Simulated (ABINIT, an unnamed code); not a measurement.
**GaSe (P6_3/mmc): modes at Γ and the response to a field**

Aim: the zone-centre modes of GaSe (P6_3/mmc).

Main program and level: ABINIT 10.8.3; DFT LDA, scalar-relativistic, plane waves, HGH norm-conserving pseudopotentials.

The database entry behind the starting cell differs from later determinations by our own check (a about 0.4 % short), so it need not match the best structure at ambient conditions.

### 1. The starting structure

Symmetry: P6_3/mmc, No. 194, hexagonal system. The conventional cell has a = 3.717 Å, b = 3.717 Å, c = 15.700 Å, α = 90.00°, β = 90.00°, γ = 120.00°. Ga has 1 Ga at 2.40 Å and 3 Se at 2.44 Å nearest. Se has 3 Ga at 2.44 Å nearest. Farther neighbours and most contacts between anions are not listed.

As a file:

```cif
data_structure
_symmetry_space_group_name_H-M 'P6_3/mmc'
_symmetry_Int_Tables_number 194
_cell_length_a 3.7169
_cell_length_b 3.7169
_cell_length_c 15.6996
_cell_angle_alpha 90.000
_cell_angle_beta 90.000
_cell_angle_gamma 120.000
_cell_volume 187.83
loop_
_atom_site_label
_atom_site_type_symbol
_atom_site_symmetry_multiplicity
_atom_site_Wyckoff_symbol
_atom_site_fract_x
_atom_site_fract_y
_atom_site_fract_z
_atom_site_occupancy
Ga1 Ga 4 f 0.33333 0.66667 0.17345 1
Se1 Se 4 f 0.33333 0.66667 0.59967 1
```

### 2. Relaxation

The harmonic expansion needs vanishing forces, and a free crystal bears no stress, so cell and atoms are brought to rest. Stress is more sensitive to the basis than forces are: the last 3 Ha under the cutoff are smoothed with ecutsm, and the cutoff is raised above that of the later runs.

The starting cell comes from a relaxation made beforehand in the unnamed code (LDA, PseudoDojo NC).

Input file relax.abi:

```
# relaxation
ionmov 2
optcell 2
dilatmx 1.08
ntime 40
tolmxf 1.0d-05
tolvrs 1.0d-14
prtwf 0
prtden 0
chksymtnons 0

# basis, mesh and filling
ecut 26.0
ecutsm 3.0
ixc 7
ngkpt 6 6 2
nshiftk 1
shiftk 0.0 0.0 0.0
istwfk *1
occopt 1
nband 18
nstep 100
diemac 9.0
prtebands 0
prtgsr 0
useylm 1

# cell and atoms
acell 3*1.0 Angstrom
rprim 
    3.716874007 0.0 0.0
    -1.858437004 3.218907313 0.0
    0.0 0.0 15.69958721
ntypat 2
znucl 31 34
natom 8
typat 1 1 1 1 2 2 2 2
xred 
    1/3 2/3 0.1734540858
    2/3 1/3 0.6734540858
    1/3 2/3 0.3265459142
    2/3 1/3 0.8265459142
    1/3 2/3 0.5996735581
    2/3 1/3 0.0996735581
    1/3 2/3 0.9003264419
    2/3 1/3 0.4003264419
pp_dirpath "./pseudo"
pseudos "Ga.hgh, Se.hgh"
```

Launch:

```
$ OMP_NUM_THREADS=1 mpirun -n 4 abinit relax.abi > relax.log
```

Numbers of over 12 decimals in the logs are rounded to 6 here.

relax.abo, the main output file:

```text
[banners, grids, parts of the stress and lines that vanish by symmetry left out]
- input  file    -> relax.abi
- output file    -> relax.abo
- root for input  files -> relaxi
[...]
Symmetries : space group P6_3/m m c (#194); Bravais hP (primitive hexag.)
[...]
mpw =       10142          nfft =      194400          nkpt =          14
[...]
== DATASET  1 ==================================================================
[...]
cutoff_energies: {ecut:  26.0, pawecutdg:  -1.0, }
[...]
Exchange-correlation functional for the present dataset will be:
  LDA: Perdew-Wang 92 LSD fit to Ceperley-Alder data - ixc=7
[...]
ETOT  1  -47.114163906856    -4.711E+01 2.646E-02 4.917E+02
 ETOT  2  -47.190810091457    -7.665E-02 2.308E-04 1.919E+02
 ETOT  3  -47.200798848292    -9.989E-03 8.527E-05 4.733E+00
 ETOT  4  -47.201107143562    -3.083E-04 7.336E-06 2.744E-01
 ETOT  5  -47.201119067652    -1.192E-05 6.271E-07 6.428E-03
[...]
At SCF step   12       vres2   =  4.03E-15 < tolvrs=  1.00E-14 =>converged.
[...]
sigma(1 1)=  7.53420140E-05  sigma(3 2)=  0.00000000E+00
  sigma(2 2)=  7.53420138E-05  sigma(3 1)=  0.00000000E+00
  sigma(3 3)=  8.66023995E-05  sigma(2 1)=  2.30501986E-13
[...]
convergence: {deltae: -7.319E-13, res2:  4.029E-15, residm:  2.345E-12, diffor: null, }
etotal    :  -4.72011195E+01
[...]
ETOT  1  -47.201782755951    -4.720E+01 1.057E-03 8.458E-01
[...]
At SCF step   11       vres2   =  5.06E-16 < tolvrs=  1.00E-14 =>converged.
[...]
sigma(1 1)=  5.99326875E-05  sigma(3 2)=  0.00000000E+00
  sigma(2 2)=  5.99326873E-05  sigma(3 1)=  0.00000000E+00
  sigma(3 3)=  6.97329624E-05  sigma(2 1)=  2.31248974E-13
[...]
convergence: {deltae:  9.237E-13, res2:  5.064E-16, residm:  2.256E-19, diffor: null, }
etotal    :  -4.72018888E+01
[...]
ETOT  1  -47.201676183176    -4.720E+01 1.553E-01 1.208E+01
[...]
At SCF step   11       vres2   =  4.05E-15 < tolvrs=  1.00E-14 =>converged.
[...]
sigma(1 1)= -3.74894401E-06  sigma(3 2)=  0.00000000E+00
  sigma(2 2)= -3.74894426E-06  sigma(3 1)=  0.00000000E+00
  sigma(3 3)= -1.93591135E-06  sigma(2 1)=  2.34018962E-13
[...]
convergence: {deltae: -1.421E-14, res2:  4.054E-15, residm:  5.686E-20, diffor: null, }
etotal    :  -4.72031818E+01
[...]
ETOT  1  -47.203178697068    -4.720E+01 2.275E-10 7.246E-01
[...]
At SCF step   10       vres2   =  3.85E-15 < tolvrs=  1.00E-14 =>converged.
[...]
sigma(1 1)= -5.94966323E-07  sigma(3 2)=  0.00000000E+00
  sigma(2 2)= -5.94966578E-07  sigma(3 1)=  0.00000000E+00
  sigma(3 3)= -9.14740376E-07  sigma(2 1)=  2.34170886E-13
[...]
convergence: {deltae:  3.553E-14, res2:  3.853E-15, residm:  2.745E-20, diffor: null, }
etotal    :  -4.72032100E+01
[...]
ETOT  1  -47.202990779469    -4.720E+01 8.597E-09 5.839E+00
[...]
sigma(1 1)=  2.85265812E-06  sigma(3 2)=  0.00000000E+00
  sigma(2 2)=  2.85265786E-06  sigma(3 1)=  0.00000000E+00
[...]
convergence: {deltae:  4.832E-13, res2:  1.532E-15, residm:  5.522E-20, diffor: null, }
etotal    :  -4.72032483E+01
[...]
ETOT  1  -47.203249005973    -4.720E+01 1.032E-04 3.357E-02
[...]
convergence: {deltae:  6.395E-14, res2:  4.046E-15, residm:  5.489E-19, diffor: null, }
etotal    :  -4.72032509E+01
[...]
ETOT  1  -47.203252609431    -4.720E+01 1.392E-07 6.613E-02
[...]
convergence: {deltae:  9.663E-13, res2:  3.617E-15, residm:  1.113E-20, diffor: null, }
etotal    :  -4.72032579E+01
[...]
ETOT  1  -47.203260510764    -4.720E+01 4.778E-09 7.706E-02
[...]
convergence: {deltae: -1.641E-12, res2:  6.826E-15, residm:  2.174E-20, diffor: null, }
etotal    :  -4.72032668E+01
[...]
ETOT  1  -47.203250055492    -4.720E+01 4.069E-09 5.187E-01
[...]
convergence: {deltae:  2.416E-13, res2:  2.850E-17, residm:  2.145E-21, diffor: null, }
etotal    :  -4.72032779E+01
[...]
ETOT  1  -47.203247245018    -4.720E+01 2.380E-09 7.816E-01
[...]
convergence: {deltae:  2.913E-13, res2:  4.097E-15, residm:  1.640E-20, diffor: null, }
etotal    :  -4.72032850E+01
[...]
ETOT  1  -47.203257937498    -4.720E+01 1.482E-09 6.654E-01
[...]
convergence: {deltae: -6.750E-13, res2:  5.297E-16, residm:  1.778E-21, diffor: null, }
etotal    :  -4.72032894E+01
[...]
ETOT  1  -47.203251684049    -4.720E+01 1.085E-09 9.146E-01
[...]
convergence: {deltae:  2.203E-13, res2:  8.263E-15, residm:  9.328E-20, diffor: null, }
etotal    :  -4.72032943E+01
[...]
ETOT  1  -47.203206627320    -4.720E+01 3.399E-09 2.079E+00
[...]
convergence: {deltae: -2.842E-14, res2:  2.709E-15, residm:  1.288E-20, diffor: null, }
etotal    :  -4.72033013E+01
[...]
ETOT  1  -47.203227908767    -4.720E+01 7.436E-09 1.802E+00
[...]
convergence: {deltae: -3.766E-13, res2:  1.730E-15, residm:  3.047E-20, diffor: null, }
etotal    :  -4.72033074E+01
[...]
ETOT  1  -47.203301911909    -4.720E+01 2.346E-09 1.930E-01
[...]
convergence: {deltae:  1.094E-12, res2:  1.303E-16, residm:  1.055E-20, diffor: null, }
etotal    :  -4.72033098E+01
[...]
ETOT  1  -47.203309094200    -4.720E+01 3.052E-07 1.849E-02
[...]
At SCF step    9       vres2   =  6.30E-16 < tolvrs=  1.00E-14 =>converged.
[...]
sigma(2 2)=  1.64621650E-07  sigma(3 1)=  0.00000000E+00
  sigma(3 3)=  8.82871258E-08  sigma(2 1)=  2.31182719E-13
[...]
convergence: {deltae: -3.482E-13, res2:  6.297E-16, residm:  3.451E-19, diffor: null, }
etotal    :  -4.72033101E+01
[...]
ETOT  1  -47.203309700479    -4.720E+01 3.199E-10 9.310E-03
[...]
ETOT  8  -47.203310145009    -8.242E-13 5.576E-19 1.821E-14
 ETOT  9  -47.203310145007     1.464E-12 4.493E-21 1.496E-15
 At SCF step    9       vres2   =  1.50E-15 < tolvrs=  1.00E-14 =>converged.
[...]
sigma(1 1)=  9.97095488E-09  sigma(3 2)=  0.00000000E+00
  sigma(2 2)=  9.97070338E-09  sigma(3 1)=  0.00000000E+00
  sigma(3 3)= -1.04647355E-08  sigma(2 1)=  2.31215486E-13
[...]
convergence: {deltae:  1.464E-12, res2:  1.496E-15, residm:  4.493E-21, diffor: null, }
etotal    :  -4.72033101E+01
[...]
At Broyd/MD step  17, gradients are converged :
[...]
sigma(1 1)=  9.97095488E-09  sigma(3 2)=  0.00000000E+00
  sigma(2 2)=  9.97070338E-09  sigma(3 1)=  0.00000000E+00
  sigma(3 3)= -1.04647355E-08  sigma(2 1)=  2.31215486E-13
[...]
- sigma(1 1)=  2.93355621E-04  sigma(3 2)=  0.00000000E+00
- sigma(2 2)=  2.93348221E-04  sigma(3 1)=  0.00000000E+00
- sigma(3 3)= -3.07883147E-04  sigma(2 1)=  6.80259446E-09
[...]
fcart     -4.8851297904E-28  8.7482351018E-29 -4.3010853346E-07
           strten      9.9709548821E-09  9.9707033760E-09 -1.0464735455E-08
================================================================================

[key lines of the parts left out:]
pressure_GPa:  -9.2940E-05
Total energy (etotal) [Ha]= -4.72033101450074E+01
```

Elapsed: 11 min, on 4 MPI ranks of Intel Xeon at 2.70GHz, shared host; 42 min of CPU time.

Step by step:

| step | energy less that of the first step (eV) | largest force (eV/Å) | volume (Å³) |
| --- | --- | --- | --- |
| 1 | 0.0000 | 0.3026 | 187.83 |
| 2 | -0.0209 | 0.2319 | 186.50 |
| 3 | -0.0561 | 0.1435 | 181.40 |
| 4 | -0.0569 | 0.1092 | 181.53 |
| 5 | -0.0579 | 0.0206 | 181.49 |
| 6 | -0.0580 | 0.0205 | 181.43 |
| 7 | -0.0582 | 0.0194 | 181.32 |
| 8 | -0.0584 | 0.0196 | 181.31 |
| 9 | -0.0587 | 0.0222 | 181.46 |
| 10 | -0.0589 | 0.0248 | 181.71 |
| 11 | -0.0590 | 0.0255 | 181.95 |
| 12 | -0.0592 | 0.0235 | 182.20 |
| 13 | -0.0594 | 0.0193 | 182.53 |
| 14 | -0.0595 | 0.0148 | 182.78 |
| 15 | -0.0596 | 0.0051 | 182.81 |
| 16 | -0.0596 | 0.0006 | 182.74 |
| 17 | -0.0596 | 0.0001 | 182.72 |

| conventional cell, symmetrised | before | after | change |
| --- | --- | --- | --- |
| a (Å) | 3.717 | 3.673 | -1.2 % |
| b (Å) | 3.717 | 3.673 | -1.2 % |
| c (Å) | 15.700 | 15.637 | -0.4 % |
| volume (Å³/atom) | 23.48 | 22.84 | -2.7 % |

The atoms that moved most (Å, as changes of fractional coordinates times the final cell):

| atom | dx | dy | dz | length |
| --- | --- | --- | --- | --- |
| Se8 | 0.000 | 0.000 | -0.033 | 0.033 |
| Se5 | 0.000 | 0.000 | 0.033 | 0.033 |
| Se6 | 0.000 | 0.000 | 0.033 | 0.033 |
| Se7 | 0.000 | 0.000 | -0.033 | 0.033 |
| Ga3 | 0.000 | 0.000 | -0.020 | 0.020 |
| Ga4 | 0.000 | 0.000 | -0.020 | 0.020 |
| Ga2 | 0.000 | 0.000 | 0.020 | 0.020 |
| Ga1 | 0.000 | 0.000 | 0.020 | 0.020 |

Final coordinates:

```cif
data_structure
_symmetry_space_group_name_H-M 'P 1'
_symmetry_Int_Tables_number 1
_cell_length_a 3.6733
_cell_length_b 3.6733
_cell_length_c 15.6366
_cell_angle_alpha 90.000
_cell_angle_beta 90.000
_cell_angle_gamma 120.000
_cell_volume 182.72
loop_
_atom_site_label
_atom_site_type_symbol
_atom_site_fract_x
_atom_site_fract_y
_atom_site_fract_z
_atom_site_occupancy
Ga1 Ga 0.33333 0.66667 0.17475 1
Ga2 Ga 0.66667 0.33333 0.67475 1
Ga3 Ga 0.33333 0.66667 0.32525 1
Ga4 Ga 0.66667 0.33333 0.82525 1
Se5 Se 0.33333 0.66667 0.60180 1
Se6 Se 0.66667 0.33333 0.10180 1
Se7 Se 0.33333 0.66667 0.89820 1
Se8 Se 0.66667 0.33333 0.39820 1
```

Numbers from this step:

```yaml
volume_per_atom: 22.84 Å³
pressure: -9.29e-5 GPa
```

The volume changes by -2.7 % from the cell with which this run began.

### 3. Self-consistent run for the response

The response is built on these wavefunctions, so the potential is converged far more tightly than an energy would need. The mesh is shifted off Γ, since shifted meshes converge sums over the zone faster.

Input file gs.abi:

```
# ground state
tolvrs 1.0d-16
prtden 1
prtwf 1

# basis, mesh and filling
ecut 20.0
ixc 7
ngkpt 6 6 2
nshiftk 1
shiftk 0.0 0.0 0.5
istwfk *1
occopt 1
nband 18
nstep 100
diemac 9.0
prtebands 0
prtgsr 0
useylm 1

# cell and atoms
acell 3*1.0 Angstrom
rprim 
    3.673323943 0.0 0.0
    -1.836661972 3.181191851 0.0
    0.0 0.0 15.6365625
ntypat 2
znucl 31 34
natom 8
typat 1 1 1 1 2 2 2 2
xred 
    1/3 2/3 0.1747530576
    2/3 1/3 0.6747530576
    1/3 2/3 0.3252469424
    2/3 1/3 0.8252469424
    1/3 2/3 0.6017967424
    2/3 1/3 0.1017967423
    1/3 2/3 0.8982032576
    2/3 1/3 0.3982032576
pp_dirpath "./pseudo"
pseudos "Ga.hgh, Se.hgh"
```

Launch:

```
$ OMP_NUM_THREADS=1 mpirun -n 4 abinit gs.abi > gs.log
```

gs.abo, the main output file:

```text
[banners, grids, parts of the stress and lines that vanish by symmetry left out]
- input  file    -> gs.abi
- output file    -> gs.abo
- root for input  files -> gsi
[...]
Symmetries : space group P6_3/m m c (#194); Bravais hP (primitive hexag.)
[...]
mpw =        5286          nfft =      108000          nkpt =           7
[...]
== DATASET  1 ==================================================================
[...]
cutoff_energies: {ecut:  20.0, pawecutdg:  -1.0, }
[...]
Exchange-correlation functional for the present dataset will be:
  LDA: Perdew-Wang 92 LSD fit to Ceperley-Alder data - ixc=7
[...]
ETOT  1  -47.135684455576    -4.714E+01 2.008E-02 2.146E+02
 ETOT  2  -47.187102608870    -5.142E-02 2.023E-05 8.355E+01
 ETOT  3  -47.194658298224    -7.556E-03 6.932E-05 2.595E+00
 ETOT  4  -47.194953320457    -2.950E-04 2.507E-06 1.548E-01
 ETOT  5  -47.194964600932    -1.128E-05 1.017E-07 3.576E-03
[...]
ETOT 12  -47.194965021960    -6.821E-13 5.892E-18 7.301E-16
 ETOT 13  -47.194965021959     9.166E-13 4.980E-19 1.391E-17
 At SCF step   13       vres2   =  1.39E-17 < tolvrs=  1.00E-16 =>converged.
[...]
sigma(1 1)=  3.03363225E-05  sigma(3 2)=  0.00000000E+00
  sigma(2 2)=  3.03363225E-05  sigma(3 1)=  0.00000000E+00
  sigma(3 3)=  3.18361633E-05  sigma(2 1)=  2.38722664E-13
[...]
convergence: {deltae:  9.166E-13, res2:  1.391E-17, residm:  4.980E-19, diffor: null, }
etotal    :  -4.71949650E+01
[...]
sigma(1 1)=  3.03363225E-05  sigma(3 2)=  0.00000000E+00
  sigma(2 2)=  3.03363225E-05  sigma(3 1)=  0.00000000E+00
  sigma(3 3)=  3.18361633E-05  sigma(2 1)=  2.38722664E-13
[...]
- sigma(1 1)=  8.92525423E-01  sigma(3 2)=  0.00000000E+00
- sigma(2 2)=  8.92525422E-01  sigma(3 1)=  0.00000000E+00
- sigma(3 3)=  9.36652261E-01  sigma(2 1)=  7.02346326E-09
[...]
fcart     -6.2064179921E-28 -6.7186445605E-28  4.9457587575E-05
           strten      3.0336322518E-05  3.0336322487E-05  3.1836163277E-05
================================================================================

[key lines of the parts left out:]
pressure_GPa:  -9.0723E-01
```

Elapsed: 15 s, on 4 MPI ranks.

Read from the output:

- pressure: -0.9072 GPa

The cell stands at -0.91 GPa: the relaxation ran with a smoothed and higher cutoff and on another k mesh.

### 4. Empty bands

Empty bands on the ground state's density check that the gap assumed so far is there in this cell.

Input file gap.abi:

```
# empty bands on the ground state's density
iscf -2
getden_filepath "gso_DEN"
tolwfr 1.0d-12
nbdbuf 2
prtwf 0

# basis, mesh and filling
ecut 20.0
ixc 7
ngkpt 6 6 2
nshiftk 1
shiftk 0.0 0.0 0.0
istwfk *1
occopt 1
nband 22
nstep 100
diemac 9.0
prtebands 0
prtgsr 0
useylm 1

# cell and atoms
acell 3*1.0 Angstrom
rprim 
    3.673323943 0.0 0.0
    -1.836661972 3.181191851 0.0
    0.0 0.0 15.6365625
ntypat 2
znucl 31 34
natom 8
typat 1 1 1 1 2 2 2 2
xred 
    1/3 2/3 0.1747530576
    2/3 1/3 0.6747530576
    1/3 2/3 0.3252469424
    2/3 1/3 0.8252469424
    1/3 2/3 0.6017967424
    2/3 1/3 0.1017967423
    1/3 2/3 0.8982032576
    2/3 1/3 0.3982032576
pp_dirpath "./pseudo"
pseudos "Ga.hgh, Se.hgh"
```

Launch:

```
$ OMP_NUM_THREADS=1 mpirun -n 4 abinit gap.abi > gap.log
```

gap.abo, the main output file:

```text
[banners, grids, parts of the stress and lines that vanish by symmetry left out]
- input  file    -> gap.abi
- output file    -> gap.abo
- root for input  files -> gapi
[...]
Symmetries : space group P6_3/m m c (#194); Bravais hP (primitive hexag.)
[...]
mpw =        5295          nfft =      108000          nkpt =          14
[...]
== DATASET  1 ==================================================================
[...]
cutoff_energies: {ecut:  20.0, pawecutdg:  -1.0, }
[...]
Exchange-correlation functional for the present dataset will be:
  LDA: Perdew-Wang 92 LSD fit to Ceperley-Alder data - ixc=7
[...]
-outvars: echo values of variables after computation
            acell      1.8897261259E+00  1.8897261259E+00  1.8897261259E+00 Bohr
================================================================================
```

Wall time 16 s (4 MPI ranks); 63 s of CPU time.

Numbers from this step:

- gap on the k-mesh: 1.094 eV

In this cell the gap on the mesh is 1.1 eV, indirect (smallest direct 1.2 eV), so fixed occupations hold.

[end of part 1 of 2]

[Host names and launcher messages were left out of these logs when they were recorded.]

[Logs are printed without paths, hosts, clocks, repeated set-up lines and the standing remarks that a program may print on its own settings, such as how far it seeks lower states.]

[Hosts, paths, dates, database ids (printed as entryN), source tags and the programs' standing remarks are cut or masked in the printed files.]
